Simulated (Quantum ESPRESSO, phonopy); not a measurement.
## BeS: gap against volume, fitted and tested on a withheld row

The database entry behind the starting cell differs from later determinations by our own check (0.1 to 0.3 % short, probably kX units), so it need not match the best structure at ambient conditions.

System: BeS, 1 Be and 1 S in the cell, space group F-43m. From the study “BeS (F-43m): a volume series of phonon spectra”.

Method: DFT PBE+D3(BJ), scalar-relativistic, plane waves, GBRV ultrasoft pseudopotentials (Quantum ESPRESSO 7.5). Settings shared by all rows: cutoff 45 Ry. The q-mesh is coarse, and the expansion can converge slowly with it.

The table, with one value held back:

```csv
volume (Å³/atom),gap (eV)
13.554,2.993
13.764,?
13.973,3.066
14.183,3.101
14.393,3.133
14.672,3.174
```

Choose a law, fit it, and give the withheld gap (volume = 13.764 Å³/atom).

**Law.** While the same band edges bound the gap, it moves smoothly with the deformation; a parabola in u = ln(V/14.183) holds the slope and its change. In symbols, E_g = c0 + c1 u + c2 u², with gap in eV.

**Fit.** Least squares on 5 rows gives c0 = 3.10056, c1 = 2.25483 and c2 = -2.59226.

```csv
volume (Å³/atom),u,computed,fit,computed − fit
13.554,-0.045362,2.993,2.9929,0.0001
13.973,-0.014917,3.066,3.0663,-0.0003
14.183,0,3.101,3.1006,0.0004
14.393,0.014698,3.133,3.1331,-0.0001
14.672,0.033897,3.174,3.1740,0.0000
```

The slope at u = 0 is 2.25 eV per unit of ln V, the volume deformation potential of the gap.

**Prediction.** At volume = 13.764 Å³/atom, u = -0.029988, so the law predicts 3.0306 eV. The computed value is 3.031 eV, within one unit of its last digit of the prediction. The row lies between fitted rows, so this is an interpolation. The miss is of the size of the rounding of the printed values.

Measured cost of this study's runs, whether or not they are used above (PBE+D3(BJ), BeS, cutoff 45 Ry), on shared hosts:

| program | run | atoms | k-mesh | supercell | hardware | runs | wall time |
| --- | --- | --- | --- | --- | --- | --- | --- |
| Quantum ESPRESSO's pw.x | SCF | 2 | 6×6×6 | – | 8 MPI ranks of Arm Neoverse V1 | 1 | 1.7 s |
| Quantum ESPRESSO's pw.x | cell relaxation | 2 | 8×8×8 | – | 8 MPI ranks of Arm Neoverse V1 | 1 | 6.6 s |
| Quantum ESPRESSO's pw.x | SCF | 2 | 8×8×8 | – | 8 MPI ranks of Arm Neoverse V1 | 6 | 2.3 to 2.4 s each |
| Quantum ESPRESSO's ph.x | phonons by linear response | 2 | 8×8×8 | – | 8 MPI ranks of Arm Neoverse V1 | 6 | 23 to 25 s each |
| Quantum ESPRESSO's pw.x | SCF | 16 in the unit cell | 3×3×3 | 2×2×2 | 4 MPI ranks of Arm Neoverse V1 | 7 | 57 to 67 s each |
| Quantum ESPRESSO's d3hess.x | Hessian of the dispersion term | 2 | 8×8×8 | – | 1 thread of Arm Neoverse V1 | 3 | 2.1 to 2.3 s each |

Each time is that of one step. Some steps read the files of earlier runs, which need not all be listed here.

[Logs are printed without paths, hosts, clocks, repeated set-up lines and the standing remarks that a program may print on its own settings, such as how far it seeks lower states.]

[Hosts, paths, dates, database ids (printed as entryN), source tags and the programs' standing remarks are cut or masked in the printed files.]

[A step with changed settings may run another functional than the one named; its input shows which.]
